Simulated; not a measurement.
# Br_F in YF3 (Pnma), charge −1

Wanted: the geometry of Br_F at charge −1 in YF3 (Pnma), and the states that it brings. We take a cell of 64 host atoms with 1 F taken out and 1 Br put in.

Method: plane-wave PAW DFT, LDA; relaxation and single points of a defect supercell at fixed charge in a uniform background.

## 1. The starting structure

The cell holds 64 atoms: 16 Y, 47 F and 1 Br. Cell: a = 9.232 Å, b = 9.232 Å, c = 8.528 Å, α = 90.0°, β = 90.0°, γ = 86.1°. It derives from YF3 (space group Pnma). Nearest the centre at fractional (0.615, 0.449, 0.692): Br58 at 0.00 Å, Y40 at 2.26 Å, Y37 at 2.26 Å, Y36 at 2.26 Å, F47 at 2.46 Å, F42 at 2.52 Å, F28 at 2.53 Å, F60 at 2.53 Å. The cell carries charge −1.

Coordinates:

```xyz
64
Lattice="6.3014 6.7471 0.0000 -6.3014 6.7471 0.0000 0.0000 0.0000 8.5279" Properties=species:S:1:pos:R:3 pbc="T T T"
Y    -2.3294    5.0603    3.9861
Y     3.9720    5.0603    3.9861
Y    -0.8213    1.6868    1.8542
Y    -0.8213    8.4339    1.8542
Y     0.8213    5.0603    2.4098
Y     0.8213   11.8074    2.4098
Y    -3.9720    8.4339    0.2778
Y     2.3294    8.4339    0.2778
F     1.0467    2.9475    1.6414
F     1.0467    9.6946    1.6414
F     2.1040    3.7996    3.7734
F     2.1040   10.5467    3.7734
F    -2.1040    7.1732    0.4906
F     4.1974    7.1732    0.4906
F    -1.0467    6.3210    2.6225
F     5.2548    6.3210    2.6225
F    -3.0194    8.4339    2.4854
F     3.2820    8.4339    2.4854
F    -0.1313    5.0603    0.3534
F    -0.1313   11.8074    0.3534
F     0.1313    1.6868    3.9105
F     0.1313    8.4339    3.9105
F    -3.2820    5.0603    1.7786
F     3.0194    5.0603    1.7786
F    -5.2548    7.1732    1.6414
F     1.0467    7.1732    1.6414
F    -4.1974    6.3210    3.7734
F     2.1040    6.3210    3.7734
F    -2.1040    2.9475    0.4906
F    -2.1040    9.6946    0.4906
F    -1.0467    3.7996    2.6225
F    -1.0467   10.5467    2.6225
Y    -2.3294    5.0603    8.2501
Y     3.9720    5.0603    8.2501
Y    -0.8213    1.6868    6.1181
Y    -0.8213    8.4339    6.1181
Y     0.8213    5.0603    6.6737
Y     0.8213   11.8074    6.6737
Y    -3.9720    8.4339    4.5417
Y     2.3294    8.4339    4.5417
F     1.0467    2.9475    5.9053
F     1.0467    9.6946    5.9053
F     2.1040    3.7996    8.0373
F     2.1040   10.5467    8.0373
F    -2.1040    7.1732    4.7545
F     4.1974    7.1732    4.7545
F    -1.0467    6.3210    6.8865
F     5.2548    6.3210    6.8865
F    -3.0194    8.4339    6.7493
F     3.2820    8.4339    6.7493
F    -0.1313    5.0603    4.6173
F    -0.1313   11.8074    4.6173
F     0.1313    1.6868    8.1745
F     0.1313    8.4339    8.1745
F    -3.2820    5.0603    6.0425
F     3.0194    5.0603    6.0425
F    -5.2548    7.1732    5.9053
Br    1.0467    7.1732    5.9053
F    -4.1974    6.3210    8.0373
F     2.1040    6.3210    8.0373
F    -2.1040    2.9475    4.7545
F    -2.1040    9.6946    4.7545
F    -1.0467    3.7996    6.8865
F    -1.0467   10.5467    6.8865
```

The host's dielectric constants go in as inputs: (2.84, 2.78, 2.71) for the electrons alone, (9.26, 9.05, 12.51) with the ions, computed on the host (DFPT, LDA).

The cell's shortest repeat is 8.5 Å.

The run is spin-polarised, with the moment locked to 1 μB.

## 2. Relaxation, LDA

Each atom starts 0.05 Å or so off its site in a random direction. Forces are taken at one point at (¼, ¼, ¼). The cell holds 1 electron more than the neutral one, with a uniform background that keeps it neutral on the whole. The electron count is odd, so at least one spin is unpaired; this run locks the moment at 1 μB.

Contents of qm1_M1.relax/input.yaml:

```yaml
crystal:
  lattice:
    - [6.30141273, 6.74710329, 0.0]
    - [-6.30141273, 6.74710329, 0.0]
    - [0.0, 0.0, 4.26393379]
  atoms:
    - { symbol: "Y", position: [0.19016964, 0.55983036, 0.93484724] }
    - { symbol: "Y", position: [0.69016964, 0.05983036, 0.93484724] }
    - { symbol: "Y", position: [0.05983036, 0.19016964, 0.43484724] }
    - { symbol: "Y", position: [0.55983036, 0.69016964, 0.43484724] }
    - { symbol: "Y", position: [0.44016964, 0.30983036, 0.56515276] }
    - { symbol: "Y", position: [0.94016964, 0.80983036, 0.56515276] }
    - { symbol: "Y", position: [0.30983036, 0.94016964, 0.06515276] }
    - { symbol: "Y", position: [0.80983036, 0.44016964, 0.06515276] }
    - { symbol: F, position: [0.30147525, 0.1353757, 0.38494932] }
    - { symbol: F, position: [0.80147525, 0.6353757, 0.38494932] }
    - { symbol: F, position: [0.44852475, 0.1146243, 0.88494932] }
    - { symbol: F, position: [0.94852475, 0.6146243, 0.88494932] }
    - { symbol: F, position: [0.3646243, 0.69852475, 0.11505068] }
    - { symbol: F, position: [0.8646243, 0.19852475, 0.11505068] }
    - { symbol: F, position: [0.3853757, 0.55147525, 0.61505068] }
    - { symbol: F, position: [0.8853757, 0.05147525, 0.61505068] }
    - { symbol: F, position: [0.38542102, 0.86457898, 0.58287999] }
    - { symbol: F, position: [0.88542102, 0.36457898, 0.58287999] }
    - { symbol: F, position: [0.36457898, 0.38542102, 0.08287998] }
    - { symbol: F, position: [0.86457898, 0.88542102, 0.08287998] }
    - { symbol: F, position: [0.13542102, 0.11457898, 0.91712002] }
    - { symbol: F, position: [0.63542102, 0.61457898, 0.91712002] }
    - { symbol: F, position: [0.11457898, 0.63542102, 0.41712002] }
    - { symbol: F, position: [0.61457898, 0.13542102, 0.41712002] }
    - { symbol: F, position: [0.1146243, 0.94852475, 0.38494932] }
    - { symbol: F, position: [0.6146243, 0.44852475, 0.38494932] }
    - { symbol: F, position: [0.1353757, 0.80147525, 0.88494932] }
    - { symbol: F, position: [0.6353757, 0.30147525, 0.88494932] }
    - { symbol: F, position: [0.05147525, 0.3853757, 0.11505068] }
    - { symbol: F, position: [0.55147525, 0.8853757, 0.11505068] }
    - { symbol: F, position: [0.19852475, 0.3646243, 0.61505068] }
    - { symbol: F, position: [0.69852475, 0.8646243, 0.61505068] }
  supercell: [1, 1, 2]
  defects: [{ substitution: { at: 57, symbol: Br } }]
total_charge: -1
basis:
  ecutwfc: 420
  xc_grid: 2
hamiltonian:
  xc: lda
kpoints:
  mp_grid: { grid: [1, 1, 1], shift: [0.25, 0.25, 0.25] }
magnetization:
  spin_polarized: true
  initial_magnetization: 1
  spin_locking: { lock_magnetization: hard }
scf:
  occupations: { method: fixed }
  max_iter: 60
output:
  forces: true
  charged_corrections: { epsilon: [2.84, 2.78, 2.71], static_epsilon: [9.26, 9.05, 12.51] }
relax:
  f_tol: 0.02
  max_steps: 80
  random_displacement: { amplitude: 0.05, seed: 2165 }
checkpoint:
  write: "../qm1_M1.relax.run"
  compress: false
  write_wavefunctions: true
  write_every: 100000
```

Run with:

```bash
> dft run input.yaml --threads 4 --pin off --max-ram 6594MiB --backend cpu --events-out ev --progress --plain --runs-dir out
```

Numbers of over 12 decimals in the logs are rounded to 6 here.

What it wrote:

```text
[... repeated set-up lines and file paths are left out, and long positions are rounded to six places ...]
Engine: dft, aarch64-unknown-linux-gnu
Pseudopotentials: kind: paw
Pseudopotential: Y, paw, valence charge 11, recommended cutoff 420 eV (normal), Y.paw
Pseudopotential: F, paw, valence charge 7, recommended cutoff 420 eV (normal), F.paw
Pseudopotential: Br, paw, valence charge 7, recommended cutoff 420 eV (normal), Br.paw
Functional definition: SPW92
  exchange = slater_x
  correlation = pw_c
Crystal: 64 atoms, lattice volume = 725.146 Å³
Basis set: ecut = 420 eV, 14155 PW (Γ), exchange–correlation on 128×128×120 points (8 copies of the dense FFT grid, shifted against one another)
Bands: 321, of which v1, the nominal top of the filled ones, is band 257 counted from 1 (256 counted from 0)
Symmetry: 1 space group operations
k-points: 1
Non-local potential: Y, projectors of the file, l = 0: 3, l = 1: 2, l = 2: 2, l = 3: 1
Non-local potential: F, projectors of the file, l = 0: 2, l = 1: 2, l = 2: 1
Non-local potential: Br, projectors of the file, l = 0: 2, l = 1: 2, l = 2: 2
PAW form: soft (Blöchl's): semilocal exchange-correlation on the pseudo side does not see the compensation charge
PAW frozen core: Y, regenerated for the run's functional, and the local potential with it (the file was generated under x = pbe(κ = 0.804, μ = 0.219515), c = pbe(β = 0.066725))
PAW frozen core: F, regenerated for the run's functional, and the local potential with it (the file was generated under x = pbe(κ = 0.804, μ = 0.219515), c = pbe(β = 0.066725))
PAW frozen core: Br, regenerated for the run's functional, and the local potential with it (the file was generated under x = pbe(κ = 0.804, μ = 0.219515), c = pbe(β = 0.066725))
PAW one-centre angular grid: Y, 590 points (default); XC on 64 Gauss nodes
PAW one-centre angular grid: F, 110 points (default); XC on 64 Gauss nodes
PAW one-centre angular grid: Br, 110 points (default); XC on 64 Gauss nodes
Initial density: superposition of atomic densities (chi_scale 0.1, normalization cell, long waves kept (reshape's long-wave potential 0.24 eV rms))
Starting moments: Σ|m| = 1 μB on 64 of 64 sites
Initial wavefunctions: pseudopotential atomic-orbital guess
Functional: x = slater, c = lda
SCF iter   1: F=—  HF=-100077.333710 eV  |F-HF|=—  |Δ(HF+E_count)|=         —  Δρ=6.14e-2 (↑6.14e-2 ↓5.88e-2)  dr2=1.05e2  dr2_m=1.14e-1  M=1.000 μB ∫|m|=1.046 μB  β_m=0.30  ethr=3.10e-3  ⟨swp⟩=5.0  Hψ=1954  notcnv=0  defer=124
preconditioner: auto → Resta (q_TF=auto, 2.575 Å⁻¹)  ε∞=4.5  [insulator: Δε(μ)=0.196 eV  Ē_g=16.268 eV  n_scr=202 (ndim 8)  ℏωp=30.2 eV  f_vac=0.000  ε∞_Penn≈4.5]
spin=Collinear: Resta preconditioning applied to the charge; magnetization (m = ρ↑ − ρ↓) channel mixes plain (no charge-response kernel on spin).
SCF iter   2: F=—  HF=-100054.627560 eV  |F-HF|=—  |Δ(HF+E_count)|=    2.27e1  Δρ=2.49e-2 (↑2.49e-2 ↓2.32e-2)  dr2=2.60e1  dr2_m=4.32e-2  M=1.000 μB ∫|m|=1.031 μB  β_m=0.41  ethr=3.10e-3  ⟨swp⟩=3.0  Hψ=1071  notcnv=0  defer=124
SCF iter   3: F=—  HF=-100047.224108 eV  |F-HF|=—  |Δ(HF+E_count)|=    7.40e0  Δρ=9.63e-3 (↑9.63e-3 ↓9.46e-3)  dr2=5.12e0  dr2_m=6.34e-3  M=1.000 μB ∫|m|=1.016 μB  β_m=0.61  ethr=3.10e-3  ⟨swp⟩=3.0  Hψ=1195  notcnv=0  defer=118
SCF iter   4: F=—  HF=-100045.426296 eV  |F-HF|=—  |Δ(HF+E_count)|=    1.80e0  Δρ=7.55e-3 (↑7.55e-3 ↓2.99e-3)  dr2=1.42e0  dr2_m=8.43e-2  M=1.000 μB ∫|m|=1.049 μB  β_m=0.79  ethr=9.98e-4  ⟨swp⟩=3.5  Hψ=1240  notcnv=0  defer=121
SCF iter   5: F=—  HF=-100045.340627 eV  |F-HF|=—  |Δ(HF+E_count)|=   8.57e-2  Δρ=4.27e-3 (↑4.27e-3 ↓1.51e-3)  dr2=4.20e-1  dr2_m=2.96e-2  M=1.000 μB ∫|m|=1.036 μB  β_m=0.71  ethr=2.76e-4  ⟨swp⟩=3.5  Hψ=1002  notcnv=0  defer=125
SCF iter   6: F=—  HF=-100045.309967 eV  |F-HF|=—  |Δ(HF+E_count)|=   3.07e-2  Δρ=3.24e-3 (↑3.24e-3 ↓8.99e-4)  dr2=2.66e-1  dr2_m=1.72e-2  M=1.000 μB ∫|m|=1.034 μB  β_m=0.64  ethr=8.18e-5  ⟨swp⟩=4.0  Hψ=551  notcnv=0  defer=125
SCF iter   7: F=—  HF=-100045.293398 eV  |F-HF|=—  |Δ(HF+E_count)|=   1.66e-2  Δρ=2.46e-3 (↑2.46e-3 ↓4.82e-4)  dr2=1.55e-1  dr2_m=9.96e-3  M=1.000 μB ∫|m|=1.034 μB  β_m=0.72  ethr=5.19e-5  ⟨swp⟩=3.5  Hψ=548  notcnv=0  defer=125
SCF iter   8: F=—  HF=-100045.275894 eV  |F-HF|=—  |Δ(HF+E_count)|=   1.75e-2  Δρ=1.33e-3 (↑1.33e-3 ↓1.67e-4)  dr2=4.79e-2  dr2_m=2.80e-3  M=1.000 μB ∫|m|=1.030 μB  β_m=0.86  ethr=3.02e-5  ⟨swp⟩=3.5  Hψ=620  notcnv=0  defer=125
SCF iter   9: F=—  HF=-100045.270944 eV  |F-HF|=—  |Δ(HF+E_count)|=   4.95e-3  Δρ=4.72e-4 (↑4.72e-4 ↓2.13e-4)  dr2=3.53e-3  dr2_m=2.80e-4  M=1.000 μB ∫|m|=1.029 μB  β_m=0.92  ethr=9.34e-6  ⟨swp⟩=4.5  Hψ=871  notcnv=0  defer=125
SCF iter  10: F=—  HF=-100045.272026 eV  |F-HF|=—  |Δ(HF+E_count)|=   1.08e-3  Δρ=3.16e-4 (↑3.16e-4 ↓1.02e-4)  dr2=1.47e-3  dr2_m=1.55e-4  M=1.000 μB ∫|m|=1.029 μB  β_m=0.77  ethr=6.88e-7  ⟨swp⟩=3.0  Hψ=1037  notcnv=0  defer=125
SCF iter  11: F=—  HF=-100045.271850 eV  |F-HF|=—  |Δ(HF+E_count)|=   1.76e-4  Δρ=8.40e-5 (↑8.40e-5 ↓2.70e-5)  dr2=1.05e-4  dr2_m=1.18e-5  M=1.000 μB ∫|m|=1.029 μB  β_m=0.87  ethr=2.87e-7  ⟨swp⟩=3.5  Hψ=870  notcnv=0  defer=125
SCF iter  12: F=—  HF=-100045.271842 eV  |F-HF|=—  |Δ(HF+E_count)|=   8.22e-6  Δρ=3.74e-5 (↑3.74e-5 ↓3.57e-5)  dr2=2.22e-5  dr2_m=3.02e-7  M=1.000 μB ∫|m|=1.029 μB  β_m=0.72  ethr=2.04e-8  ⟨swp⟩=2.5  Hψ=931  notcnv=0  defer=125
SCF iter  13: F=—  HF=-100045.271837 eV  |F-HF|=—  |Δ(HF+E_count)|=   5.20e-6  Δρ=1.65e-5 (↑1.65e-5 ↓4.61e-6)  dr2=7.22e-6  dr2_m=4.46e-7  M=1.000 μB ∫|m|=1.029 μB  β_m=0.83  ethr=1.95e-9  ⟨swp⟩=4.0  Hψ=1780  notcnv=0
SCF iter  14: F=—  HF=-100045.271837 eV  |F-HF|=—  |Δ(HF+E_count)|=   3.48e-7  Δρ=8.96e-6 (↑8.96e-6 ↓2.33e-6)  dr2=2.11e-6  dr2_m=1.27e-7  M=1.000 μB ∫|m|=1.029 μB  β_m=0.74  ethr=1.41e-9  ⟨swp⟩=3.5  Hψ=1164  notcnv=0
SCF iter  15: F=-100045.271836 eV  HF=-100045.271837 eV  |F-HF|=1.12e-7  |Δ(HF+E_count)|=   1.43e-7  Δρ=2.50e-6 (↑2.50e-6 ↓6.37e-7)  dr2=1.46e-7  dr2_m=9.77e-9  M=1.000 μB ∫|m|=1.029 μB  ethr=4.11e-10  ⟨swp⟩=2.5  Hψ=1148  notcnv=0
SCF 1 converged in 15 iterations: F = -100045.271836 eV  dr2 = 1.46e-7
  greatest PAW one-centre occupation: 0.993 electrons in one spin orbital (limit 2), on the Y atom at site 35 (counted from 0), in its partial waves of l = 0
relax step   1: F+E_penalty+E_count = -100045.27183644 eV  Δ(F+E_penalty+E_count) = +0.000e0 eV  max|allowed force component| = 6.886e0 eV/Å  Δτ_max = 0.0000 Å  (15 SCF iters, dr2 threshold 1.00e-5 eV, accepted)
[... the SCF cycles and remarks between the steps are left out from here to the last step ...]
[...]
relax step   5: F+E_penalty+E_count = -100049.58801872 eV  Δ(F+E_penalty+E_count) = -1.107e-1 eV  max|allowed force component| = 5.450e-1 eV/Å  Δτ_max = 0.1951 Å  (6 SCF iters, dr2 threshold 4.30e-5 eV, accepted)
relax step   6: F+E_penalty+E_count = -100049.62328319 eV  Δ(F+E_penalty+E_count) = -3.526e-2 eV  max|allowed force component| = 9.139e-1 eV/Å  Δτ_max = 0.2000 Å  (6 SCF iters, dr2 threshold 8.38e-5 eV, accepted)
relax step   7: F+E_penalty+E_count = -100049.69493046 eV  Δ(F+E_penalty+E_count) = -7.165e-2 eV  max|allowed force component| = 1.159e-1 eV/Å  Δτ_max = 0.0847 Å  (5 SCF iters, dr2 threshold 1.00e-4 eV, accepted)
relax step   8: F+E_penalty+E_count = -100049.69029380 eV  Δ(F+E_penalty+E_count) = +4.637e-3 eV  max|allowed force component| = 1.280e-1 eV/Å  Δτ_max = 0.1197 Å  (8 SCF iters, dr2 threshold 8.39e-7 eV, rejected (line search))
relax step   9: F+E_penalty+E_count = -100049.70562494 eV  Δ(F+E_penalty+E_count) = -1.069e-2 eV  max|allowed force component| = 2.683e-2 eV/Å  Δτ_max = 0.0495 Å  (8 SCF iters, accepted)
SCF iter   1: F=—  HF=-100049.705344 eV  |F-HF|=—  |Δ(HF+E_count)|=         —  Δρ=2.49e-4 (↑2.49e-4 ↓2.26e-4)  dr2=9.67e-4  dr2_m=1.22e-5  M=1.000 μB ∫|m|=1.034 μB  β_m=0.30  ethr=2.17e-6  ⟨swp⟩=5.0  Hψ=1276  notcnv=0  defer=125
SCF iter   2: F=—  HF=-100049.705161 eV  |F-HF|=—  |Δ(HF+E_count)|=   1.83e-4  Δρ=1.66e-4 (↑1.66e-4 ↓1.52e-4)  dr2=4.22e-4  dr2_m=5.11e-6  M=1.000 μB ∫|m|=1.034 μB  β_m=0.58  ethr=1.88e-7  ⟨swp⟩=1.0  Hψ=686  notcnv=0  defer=125
SCF iter   3: F=—  HF=-100049.705040 eV  |F-HF|=—  |Δ(HF+E_count)|=   1.21e-4  Δρ=2.36e-5 (↑2.36e-5 ↓2.32e-5)  dr2=8.67e-6  dr2_m=6.76e-8  M=1.000 μB ∫|m|=1.034 μB  β_m=0.62  ethr=8.22e-8  ⟨swp⟩=2.0  Hψ=920  notcnv=0  defer=113
SCF iter   4: F=—  HF=-100049.706355 eV  |F-HF|=—  |Δ(HF+E_count)|=   1.32e-3  Δρ=9.03e-6 (↑9.03e-6 ↓8.88e-6)  dr2=1.54e-6  dr2_m=8.72e-9  M=1.000 μB ∫|m|=1.034 μB  β_m=0.67  ethr=1.69e-9  ⟨swp⟩=3.5  Hψ=1436  notcnv=0  defer=113
iter 5 did not close the SCF: its close was put off for a magnetic moment that had not settled (scf_convergence_deferred on its scf_iter line)
SCF iter   5: F=-100049.706355 eV  HF=-100049.706355 eV  |F-HF|=3.34e-8  |Δ(HF+E_count)|=   2.91e-7  Δρ=2.13e-6 (↑2.13e-6 ↓2.01e-6)  dr2=9.37e-8  dr2_m=1.11e-9  M=1.000 μB ∫|m|=1.034 μB  β_m=0.80  ethr=1.95e-11  ⟨swp⟩=3.5  Hψ=2208  notcnv=0
SCF iter   6: F=-100049.706355 eV  HF=-100049.706355 eV  |F-HF|=9.71e-9  |Δ(HF+E_count)|=   9.72e-9  Δρ=9.28e-7 (↑9.28e-7 ↓8.74e-7)  dr2=1.65e-8  dr2_m=2.43e-10  M=1.000 μB ∫|m|=1.034 μB  ethr=1.83e-11  ⟨swp⟩=2.0  Hψ=1570  notcnv=0
SCF 10 converged in 6 iterations: F = -100049.706355 eV  dr2 = 1.65e-8
relax step  10: F+E_penalty+E_count = -100049.70635507 eV  Δ(F+E_penalty+E_count) = -7.301e-4 eV  max|allowed force component| = 1.943e-2 eV/Å  Δτ_max = 0.0070 Å  (6 SCF iters, accepted)
NSCF: frozen V_eff on 1 k-points
the band table was solved once a step of the walk had ended and its energy, with any forces and stress, was formed, with the checks that follow a solve (2634 applications of the Hamiltonian). They found nothing against the state; [...]
SCF converged after 6 iterations
Stability checked in part: among states of this total moment the steps that led to this state did not find it unstable. No probe was made; neither looks for a lower state of another moment (fixed_total_moment; see scf.lower_state_search)
Magnetization: 1.0000 μB (257.0000 up, 256.0000 down)
Absolute magnetization: 1.0371 μB (∫|ρ↑−ρ↓|, with the PAW one-centre terms)
Spin contamination: 0.0004 ħ² per cell (⟨S²⟩ above its minimum at these occupations)
Per-site moments (μB) at R_I (Å): [(0.00190662, 0.921206), (0.00377187, 0.924518), (0.00238078, 0.915809), [... 61 left out ...]
Free energy (F): -100049.706355 eV
Harris-Foulkes:  -100049.706355 eV  (|F-HF|=9.71e-9)
Internal energy: -100049.706355 eV  (E = F + TS)
E sigma→0 (E₀):  -100049.706355 eV
Fermi energy:    13.596555 (↑ 13.596555, ↓ 7.516966) eV
--- Per-component energies (eV) ---
  E_band       = -2219.911754
  E_kinetic    = 14771.756805
  E_local      = -31739.883762  (includes V_loc(G=0)·N_el)
  E_nonlocal   = 4496.646151
  E_hartree    = 11219.323933
  E_xc         = -6734.013342
  E_vxc        = -8104.792479  (∫ρ·V_xc dr)
  E_paw        = -54576.721915  (= ΣΔE_a)
  E_vpaw       = -4082.380883  (= ΣTr[D̂ρ^β])
  E_aug_tail   = 0.095469  (compensation charges beyond the density's cutoff)
  E_ewald      = -37497.712409
  E_core_change = 10.802715  (= ΣΔE_core)
  E_smearing   = -0.000000  (= −TS)
  E_closure    = 0.000000  (closes the sum)
  E_deformation_potential = -17.937041  (in the stress; not in F)
  Σ components = -100049.706355   (vs F -100049.706355, Δ=0.00e0)
--- Forces (eV/Å), atoms counted from 1 ---
  atom   1  Y      0.01413948    -0.01293658    -0.01153276
  atom   2  Y      0.00171090     0.01285242    -0.00181472
  [... 19 atoms left out ...]
  atom  22  F     -0.00169144     0.00393691     0.00018671
  [... 5 atoms left out ...]
  atom  28  F      0.00040805    -0.00318776     0.00155265
  [... 7 atoms left out ...]
  atom  36  Y      0.00617198    -0.00218253     0.00362938
  atom  37  Y      0.00199971     0.00973195     0.00834490
  [... 2 atoms left out ...]
  atom  40  Y      0.00558846    -0.00182219    -0.01832518
  [... 1 atom left out ...]
  atom  42  F     -0.00021114    -0.00091702     0.00015663
  [... 4 atoms left out ...]
  atom  47  F     -0.00441506     0.00361065    -0.00187958
  [... 2 atoms left out ...]
  atom  50  F     -0.00237748     0.00519368    -0.00463026
  [... 7 atoms left out ...]
  atom  58  Br     0.00394668     0.00210800     0.01115833
  [... 1 atom left out ...]
  atom  60  F      0.00534768    -0.00214885     0.00212636
  [... 4 atoms left out ...]
  max |Σ_I F_I| component: 1.31e-5 eV/Å
--- Charged-cell corrections in eV (Makov–Payne, q = -1.000 e, ε = [9.260, 9.050, 12.510]) ---
  F (periodic)     = -100049.706355  (uncorrected; the corrections below are reported, never added to it)
  E_corr1          = +0.219743  (monopole, q²α_M/2ε̄L, of the cell on which ε is isotropic)
  F Makov-Payne    = -100049.486612  (F + E_corr1; no measured alignment; for a localised charge, not one spread in a band: unchecked)
  no potential alignment in this run, which stands beside a crystal: run the host's input off dft write-host-input, and read the two finished runs by dft place-levels (neither reads a slab, a wire or a sheet, whose cell leaves a vacuum)
--- Band table (eV) ---
  k-point 0 ↑: bands = ["-32.1754", "-32.1511", "-32.1449", "-32.1321", [... 313 left out ...] "16.4096", "16.4516", "16.4738", "16.4826"]
  k-point 0 ↓: bands = ["-32.1655", "-32.1476", "-32.1420", "-32.1295", [... 313 left out ...] "16.4343", "16.4676", "16.4920", "16.5008"]
--- Relaxed structure (10 steps of the walk, 9 accepted, 0 SCFs on fresh bases) ---
  F+E_penalty+E_count = -100049.70635507 eV   max|allowed force component| = 1.943e-2 eV/Å
  atoms:
    - { symbol: Y, position: [0.198383, 0.556658, 0.466501] }
    - { symbol: Y, position: [0.689415, 0.063575, 0.469413] }
    [... 19 atoms left out ...]
    - { symbol: F, position: [0.623300, 0.628994, 0.457033] }
    [... 5 atoms left out ...]
    - { symbol: F, position: [0.633255, 0.302300, 0.433160] }
    [... 7 atoms left out ...]
    - { symbol: Y, position: [0.560318, 0.695403, 0.716748] }
    - { symbol: Y, position: [0.417110, 0.298289, 0.798252] }
    [... 2 atoms left out ...]
    - { symbol: Y, position: [0.810463, 0.459481, 0.489216] }
    [... 1 atom left out ...]
    - { symbol: F, position: [0.803820, 0.653059, 0.670661] }
    [... 4 atoms left out ...]
    - { symbol: F, position: [0.385763, 0.550913, 0.808402] }
    [... 2 atoms left out ...]
    - { symbol: F, position: [0.933795, 0.347605, 0.832389] }
    [... 7 atoms left out ...]
    - { symbol: Br, position: [0.667437, 0.409718, 0.744534] }
    [... 1 atom left out ...]
    - { symbol: F, position: [0.585450, 0.284354, 1.007890] }
    [... 4 atoms left out ...]
```

Elapsed: 4.2 min, on 4 threads of Arm Neoverse V1, shared host; peak memory 2.6 GiB; 17 min of CPU time.

[end of part 1 of 2]

[Logs are printed without paths, hosts, clocks, repeated set-up lines and the standing remarks that a program may print on its own settings, such as how far it seeks lower states.]

[Hosts, paths, dates, database ids (printed as entryN), source tags and the programs' standing remarks are cut or masked in the printed files.]

[A defect's name tells the site on which it was built; relaxed atoms can leave that site.]

[For some hosts the program warned that the k-mesh of the response run may be too coarse for force constants and the static dielectric constant; such warnings are not shown here.]
